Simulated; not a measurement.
# Charge state +1 of V_Cl (site 2) in K2SnCl6 (P2_1/c), part 2 of 2

Aim: the structure, spin and electronic states of V_Cl (site 2) in K2SnCl6 (P2_1/c) with charge +1. The model is a cell of 54 host atoms with 1 Cl taken out.

Plane-wave PAW DFT, PBEsol; relaxation and single points of a defect supercell at fixed charge in a uniform background.

So far: The starting structure; Relaxing the atoms, PBEsol.

### Step 3. Levels and charges at this geometry

Level of this step: plane-wave PAW DFT, PBEsol; single point of a charged defect supercell on the structure relaxed with PBEsol.

Defect states can disperse in a cell of this size, so the energy is taken again at a 2×2×2 shifted mesh, on the relaxed structure. This run also reports how far each state near the gap is spread.

The sampling is now a 2×2×2 shifted mesh.

The input, qp1.point/input.yaml:

```yaml
crystal:
  checkpoint: "../qp1.relax.run"
  host: checkpoint
total_charge: 1
basis:
  ecutwfc: 420
  xc_grid: 2
hamiltonian:
  xc: pbesol
kpoints:
  mp_grid: { grid: [2, 2, 2], shift: [0.5, 0.5, 0.5] }
scf:
  occupations: { method: fermi_dirac, width: 0.01 }
  max_iter: 100
output:
  forces: true
  eigenvalues: true
  charged_corrections:
    epsilon: 2.87
    static_epsilon: [[6.18, 0.0, -0.06], [0.0, 5.71, 0.0], [-0.06, 0.0, 6.23]]
    defect_position: [0.517569, 0.259547, 0.468699]
  eigenstates: { localisation: true }
  populations: true
  band_densities: [{ bands: [v1, v1] }, { bands: [c1, c1] }]
  write_density: true
  write_potential: true
  volumetric_format: npy
checkpoint:
  read: "../qp1.relax.run"
  write: "../qp1.point.run"
  compress: false
  write_wavefunctions: false
  write_every: 100000
```

On the command line:

```sh
> dft run input.yaml --threads 4 --pin off --max-ram 7536MiB --backend cpu --events-out ev --progress --plain --runs-dir out
```

Numbers of over 12 decimals in the logs are rounded to 6 here.

The log of the run:

```text
[...]
crystal.checkpoint: the structure is that of <dir>, a `relax` run, at its step 19: its result, under pbesol at a charge of 1 e; 53 atoms read, 0 with a starting moment; crystal.structure_sha256 for this input is
[...]
Crystal: 53 atoms, lattice volume = 1525.918 Å³
Basis set: ecut = 420 eV, 29843 PW (Γ), exchange–correlation on 216×144×162 points (8 copies of the dense FFT grid, shifted against one another)
Bands: 271, of which v1, the nominal top of the filled ones, is band 218 counted from 1 (217 counted from 0)
Symmetry: 1 space group operations
[...]
k-points: 4 of 8 (time reversal used)
[...]
iter 1 solved again at ethr=1.08e-7 eV; its pass at ethr=3.10e-3 eV (dr2=4.72e-4 eV) is discarded
[...]
SCF iter   5: F=-91100.588761 eV  HF=-91100.588761 eV  |F-HF|=1.91e-9  |Δ(HF+E_count)|=   1.48e-7  Δρ=8.13e-7  dr2=1.65e-8  ethr=2.29e-11  ⟨swp⟩=16.2  Hψ=9150  notcnv=0
SCF 1 converged in 5 iterations: F = -91100.588761 eV  dr2 = 1.65e-8
[...]
SCF converged after 5 iterations
Free energy (F): -91100.588761 eV
[...]
Internal energy: -91100.588761 eV  (E = F + TS)
E sigma→0 (E₀):  -91100.588761 eV
Fermi energy:    2.976353 eV
[...]
--- Forces (eV/Å), atoms counted from 1 ---
  atom   1  K      0.00233007     0.00035641    -0.00010842
  atom   2  K      0.00314005     0.00269304    -0.00258510
  [... 1 atom left out ...]
  atom   4  K      0.00151660    -0.00024886     0.00078544
  [... 3 atoms left out ...]
  atom   8  K     -0.00059003    -0.00006111    -0.00008067
  [... 3 atoms left out ...]
  atom  12  K     -0.00148225     0.00060987    -0.00006994
  [... 1 atom left out ...]
  atom  14  Sn    -0.00975838     0.00304357     0.00337773
  [... 15 atoms left out ...]
  atom  30  Cl     0.00065816    -0.00269891     0.01394592
  [... 4 atoms left out ...]
  atom  35  Cl     0.00624909    -0.00185030    -0.00111301
  [... 1 atom left out ...]
  atom  37  Cl     0.00609824     0.00343202    -0.00201405
  [... 5 atoms left out ...]
  atom  43  Cl    -0.00304535    -0.00438834     0.00327299
  [... 5 atoms left out ...]
  atom  49  Cl    -0.00766943    -0.00034104    -0.00059797
  [... 2 atoms left out ...]
  atom  52  Cl    -0.00761815     0.00890120    -0.01893243
  [... 1 atom left out ...]
  max |Σ_I F_I| component: 2.17e-5 eV/Å
--- Charged-cell corrections in eV (Makov–Payne, q = +1.000 e, ε = 2.870 of the electrons, [[6.180, 0.000, -0.060], [0.000, 5.710, 0.000], [-0.060, 0.000, 6.230]] with the ions) ---
[...]
E_corr1          = +0.606632  (monopole, q²α_M/2εL)
  F Makov-Payne    = n/a  (the rows are of the electrons' constant alone; dft place-levels tells what screens the charge)
[...]
--- Band table (eV) ---
[...]
[... further k-points left out ...]
--- Löwdin populations: 53 sites ---
  site symbol       q [e]
     0      K      8.2372
     1      K      8.2412
  [... 1 atom left out ...]
     3      K      8.2372
  [... 3 atoms left out ...]
     7      K      8.2351
  [... 3 atoms left out ...]
    11      K      8.2334
  [... 1 atom left out ...]
    13     Sn     12.8226
  [... 15 atoms left out ...]
    29     Cl      7.3496
  [... 4 atoms left out ...]
    34     Cl      7.3581
  [... 1 atom left out ...]
    36     Cl      7.3785
  [... 5 atoms left out ...]
    42     Cl      7.3833
  [... 5 atoms left out ...]
    48     Cl      7.2994
  [... 2 atoms left out ...]
    51     Cl      7.3048
  [... 1 atom left out ...]
  spilling = 0.004199 (of n_electrons = 436.000000)
--- Band densities, each state counted as filled ---
  window                                       electrons  max residual (eV)  cut levels
  bands: [v1, v1]                               2.000000             3.5e-9           0
  bands: [c1, c1]                               2.000000             2.2e-4           0
```

The job ended after 50 s (4 threads of Intel Xeon 6975P-C (Granite Rapids), shared host; peak memory 5.5 GiB).

Reading the cycles: dr2 is the Hartree energy of the density residual (eV), the measure of convergence; HF is the Harris–Foulkes estimate of the energy, which meets the free energy F at convergence.

Under PBEsol at a 2×2×2 shifted mesh the largest force component on this structure is 0.02 eV/Å.

States next to the filling edge at the first k-point, on the run's own zero (eigenstates.tsv). The participation number counts the atoms that a state is spread over, of 53; bands count from 0.

```csv
spin,band,energy (eV),occupation,participation,largest share on,share
both,212,1.412,2.00,14.6,Cl29,0.13
both,213,1.433,2.00,28.4,Cl40,0.07
both,214,1.451,2.00,21.8,Cl19,0.09
both,215,1.468,2.00,25.9,Cl45,0.07
both,216,1.505,2.00,22.5,Cl42,0.08
both,217,1.523,2.00,16.8,Cl42,0.12
both,218,4.482,0.00,8.1,Sn14,0.26
both,219,4.670,0.00,26.4,Sn16,0.09
both,220,4.843,0.00,23.4,Sn18,0.12
both,221,5.047,0.00,19.1,Sn15,0.13
both,222,5.074,0.00,19.2,Sn17,0.14
```

Under PBEsol at the first k-point of a 2×2×2 shifted mesh, the highest filled state is spread over 17 of 53 atoms, and the lowest empty one, 2.96 eV above it, is spread over 8 of 53 atoms.

Valence electrons by atom (Löwdin), nearest atoms first, with the excess over far atoms of the same element, which can also hold differences between inequivalent host sites (the log counts sites from 0):

```csv
atom,distance from the centre (Å),electrons,excess
Cl52,2.23,7.305,-0.079
Sn14,2.56,12.823,-0.054
Cl49,2.91,7.299,-0.085
K8,3.43,8.235,-0.001
Cl35,3.44,7.358,-0.026
Cl30,3.55,7.350,-0.034
Cl43,3.56,7.383,-0.001
Cl37,3.70,7.378,-0.006
```

Smooth density of the highest filled band in the ab plane at fractional z = 0.469, through the centre, with atoms of Sn and Cl within 0.45 Å of it.

Ten steps, logarithmic in the rise over the least value, from '0' (0.000 Å⁻³) to '9' (0.054 Å⁻³), each cell a mean:
```
00001110000001111000000000000000000233221000
00000000000001110000000000000000001233442000
00000000000000000000000000000000001224431000
22100000000000000000000000000000000012310012
65310000000000000000000000000000000001100135
87520000000000000000000000000011000000001368
97520000000000000000000000001222100000002589
86310011100000000000000000123343200010002589
53100133321100000000000000245432100000001356
21000244442100000000000001245421000000000122
00000233432000000000000000123210000000000000
00000012221000111000000000011000012221000000
00000000000013443100000000000000134543100000
11110000000135664200000000000000246653100000
33320000000257874200000000000001245542100001
55420000000256753100000000000000123321000113
44310000000134421000000000000000001000001344
32100000000011100000000000000000000000001455
20000000000000000000000000000000000000001344
00000122100000000000000000000000000000001121
00012454310000000000000000000000000000000000
00014676410000000000000000000000000000000000
00024665310000000000000000011100000000000000
00013443100000111000000000011000000011100000
```
Columns run along a (15.9 Å), rows up along b (10.1 Å). Atoms in or near the plane, at fractional coordinates: Sn at (0.16, 0.33), Sn at (0.50, 0.99), Sn at (0.83, 0.66), Cl at (0.18, 0.58), Cl at (0.85, 0.92), Cl at (0.81, 0.41), Cl at (0.33, 0.97), Cl at (0.66, 0.64), Cl at (0.00, 0.30).

Smooth density of the lowest empty band in the ab plane at fractional z = 0.469, through the centre, with atoms of Sn and Cl within 0.45 Å of it.

Ten even steps from '0' (0.00 Å⁻³) to '9' (0.10 Å⁻³), each cell a mean:
```
00000000001379368127737720110000000000000000
00000000001365164026776310000000000000000000
00000000001220121012221000000000000000000000
00000000000000000001121000000000000000000000
00000000000000000014662000000000000000000000
00000000000000000012220000000000000000000000
00000000000000000001210000000000000000000000
00000000000000000013421000000000000000000000
00000000000000000012210000000000000000000000
00000000000000000001100000000000000000000000
00000000000000000000000000000000000000000000
00000000000000000000000000000000000000000000
00000000000000000000000000000000000000000000
00000000000000000000000000000000000000000000
00000000000000000000000000000000000000000000
00000000000000000000000000000000000000000000
00000000000000000000000000000000000000000000
00000000000000000000000000000000000000000000
00000000000000000000000000000000000000000000
00000000000000000000001000000000000000000000
00000000000000000000122210000000000000000000
00000000000000000002466520011001000000000000
00000000000011012014877730131011000000000000
00000000000133157116604840131011000000000000
```
Columns run along a (15.9 Å), rows up along b (10.1 Å). Atoms in or near the plane, at fractional coordinates: Sn at (0.16, 0.33), Sn at (0.50, 0.99), Sn at (0.83, 0.66), Cl at (0.18, 0.58), Cl at (0.85, 0.92), Cl at (0.81, 0.41), Cl at (0.33, 0.97), Cl at (0.66, 0.64), Cl at (0.00, 0.30).

Valence density in the ab plane at fractional z = 0.469, through the centre, with atoms of Sn and Cl within 0.45 Å of it. It is the smooth field of the valence electrons, not physical close to the nuclei.

Values in units of 1e0 e/Å³, 13 rows by 16 columns, each cell a mean:
```
0.0 0.1 0.1 0.0 0.9 1.2 0.6 2.2 0.9 0.3 0.3 0.0 0.3 1.3 1.0 0.1
0.0 0.0 0.0 0.0 0.4 0.6 0.2 0.5 0.2 0.0 0.0 0.0 0.4 1.4 0.6 0.0
0.3 0.0 0.0 0.0 0.0 0.1 0.3 1.4 0.5 0.0 0.1 0.1 0.2 0.5 0.2 0.3
0.8 0.0 0.1 0.2 0.0 0.0 0.5 1.4 0.3 0.1 0.8 0.7 0.8 3.6 0.5 1.2
0.3 0.1 0.9 1.1 0.1 0.0 0.1 0.2 0.0 0.3 1.1 1.1 1.7 4.8 0.4 0.8
0.0 0.2 1.3 1.1 0.1 0.0 0.0 0.0 0.0 0.2 1.1 0.4 0.4 0.5 0.1 0.1
0.0 0.1 0.7 0.4 0.1 0.2 0.1 0.0 0.0 0.0 0.1 0.1 0.8 0.7 0.1 0.0
0.4 0.2 1.4 0.5 0.6 1.0 0.1 0.0 0.0 0.0 0.0 0.2 1.5 1.0 0.1 0.2
1.3 0.7 6.1 1.0 0.8 0.8 0.1 0.0 0.0 0.0 0.0 0.1 0.6 0.2 0.1 1.0
1.0 0.4 1.3 0.2 0.2 0.1 0.0 0.0 0.0 0.0 0.0 0.0 0.0 0.0 0.1 1.2
0.2 0.3 0.6 0.1 0.0 0.0 0.0 0.0 0.1 0.0 0.1 0.0 0.0 0.0 0.1 0.3
0.1 0.9 1.4 0.2 0.0 0.2 0.1 0.2 0.3 0.2 0.6 0.2 0.0 0.0 0.0 0.0
0.1 0.7 0.8 0.1 0.4 1.3 0.6 2.6 1.8 0.5 1.1 0.2 0.0 0.4 0.3 0.0
```
Columns run along a (15.9 Å), rows up along b (10.1 Å). Atoms in or near the plane, at fractional coordinates: Sn at (0.16, 0.33), Sn at (0.50, 0.99), Sn at (0.83, 0.66), Cl at (0.18, 0.58), Cl at (0.85, 0.92), Cl at (0.81, 0.41), Cl at (0.33, 0.97), Cl at (0.66, 0.64), Cl at (0.00, 0.30).

### Step 4. Outcome

| Property | Result |
| --- | --- |
| charge | +1 |
| total moment | none, the run has no spin polarisation |
| energy gained in the first finished relaxation of this state as set up | 1.28 eV, from the randomly displaced start |
| largest displacement from the ideal sites | 1.35 Å |
| atoms nearest to the centre | Cl 2.23, Sn 2.56, Cl 2.91, K 3.43, Cl 3.44, Cl 3.55, Cl 3.56 Å |
| highest filled state at the first k-point | spread over 17 of 53 atoms |
| lowest empty state at the first k-point | 2.96 eV above it, spread over 8 of 53 atoms |

What this shows: At charge +1 the cell relaxes by 1.28 eV from its start (a figure that depends in part on that start) in its first finished relaxation; after the last one (PBEsol) atoms stand up to 1.35 Å from the ideal sites; at the first k-point the highest filled state is spread over 17 of 53 atoms and the lowest empty one lies 2.96 eV above it. The energy fell by 1.281 eV from the randomly displaced start; against the sites as typed, Cl52 ends farthest off, by 1.35 Å, once the mean shift is taken out. Atoms in the farther half of the cell moved by 0.11 Å (median): the host may distort by itself, the coarse k-points may move its atoms, or the cell is too small for the defect's strain, so these moves and energies may not be those of an isolated defect. Keep in mind: PBEsol makes the gap too small and tends to spread out bound carriers; spin–orbit coupling, which can matter with heavy atoms, is left out.

[Logs are printed without paths, hosts, clocks, repeated set-up lines and the standing remarks that a program may print on its own settings, such as how far it seeks lower states.]

[Hosts, paths, dates, database ids (printed as entryN), source tags and the programs' standing remarks are cut or masked in the printed files.]

[A defect's name tells the site on which it was built; relaxed atoms can leave that site.]

[For some hosts the program warned that the k-mesh of the response run may be too coarse for force constants and the static dielectric constant; such warnings are not shown here.]
